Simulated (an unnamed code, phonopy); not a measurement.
# AlFe: zero-point energy against volume, fitted and tested on a withheld row

System: AlFe, 1 Al and 1 Fe in the cell, space group Pm-3m. From the study “AlFe (Pm-3m): a volume series of phonon spectra”.

Method: DFT PBEsol, scalar-relativistic, plane waves, PAW (unnamed code). Settings shared by all rows: cutoff 420 eV, Gaussian occupations.

Results; the value marked ? is withheld:

```
volume (Å³/atom)  zero-point energy (meV/atom)
          11.175                        50.812
          11.348                        49.449
          11.521                        48.107
          11.693                        46.783
          11.866                             ?
          12.097                        43.732
```

Choose a law, fit it, and give the withheld zero-point energy (volume = 11.866 Å³/atom).

**Law.** The zero-point energy is half the sum of ħω, so with a mean Grüneisen parameter its logarithm is a straight line in u = ln(V/11.693). In symbols, ln E_zp = c0 + c1 u, with zero-point energy in meV/atom.

**Fit.** Least squares on 5 rows: the means are -0.0112224 for u and 3.8652 for ln E_zp; the sums about the means are Sxx = 0.00369368 and Sxy = -0.00699928. So c1 = Sxy/Sxx = -1.89494 and c0 = 3.8652 − c1 × (-0.0112224) = 3.84393.

```
volume (Å³/atom)          u  ln E_zp  computed      fit  computed − fit
          11.175  -0.045311   3.9281    50.812  50.8964         -0.0844
          11.348  -0.029949   3.9009    49.449  49.4361          0.0129
          11.521  -0.014819   3.8734    48.107  48.0389          0.0681
          11.693          0   3.8455    46.783  46.7087          0.0743
          12.097   0.033967   3.7781    43.732  43.7970         -0.0650
```

The slope gives a mean γ = −c1 = 1.89, weighted by frequency.

**Prediction.** At volume = 11.866 Å³/atom, u = 0.014687, the fit gives ln E_zp = 3.8161, so the law predicts 45.4267 meV/atom. The computed value is 45.471 meV/atom, 0.0443 above the prediction (0.1 % of it). The row lies between fitted rows, so this is an interpolation.

Measured cost of this study's runs, whether or not they are used above (unnamed code, PBEsol, spin-polarised, AlFe, 2 atoms, cutoff 420 eV), all on 4 threads of Intel Xeon 6975P-C (Granite Rapids), shared host:

| run | k-mesh | q-mesh | runs | wall time |
| --- | --- | --- | --- | --- |
| SCF | 6×6×6 | – | 1 | 0.6 s |
| cell relaxation | 6×6×6 | – | 1 | 1.7 s |
| cell relaxation | 14×14×14 | – | 1 | 5.4 s |
| cell relaxation | 16×16×16 | – | 1 | 6.7 s |
| DFPT phonons | 16×16×16 | 4×4×4 | 6 | 5.9 to 6.4 min each |
| SCF | 16×16×16 | – | 5 | 1.9 to 2.2 s each |

[Logs are printed without paths, hosts, clocks, repeated set-up lines and the standing remarks that a program may print on its own settings, such as how far it seeks lower states.]

[Hosts, paths, dates, database ids (printed as entryN), source tags and the programs' standing remarks are cut or masked in the printed files.]

[A step with changed settings may run another functional than the one named; its input shows which.]

[Pressures of single members of a volume series are the stress at the run's cutoff; with an incomplete basis they can lie off −dE/dV of the same runs, and they are not shown converged.]
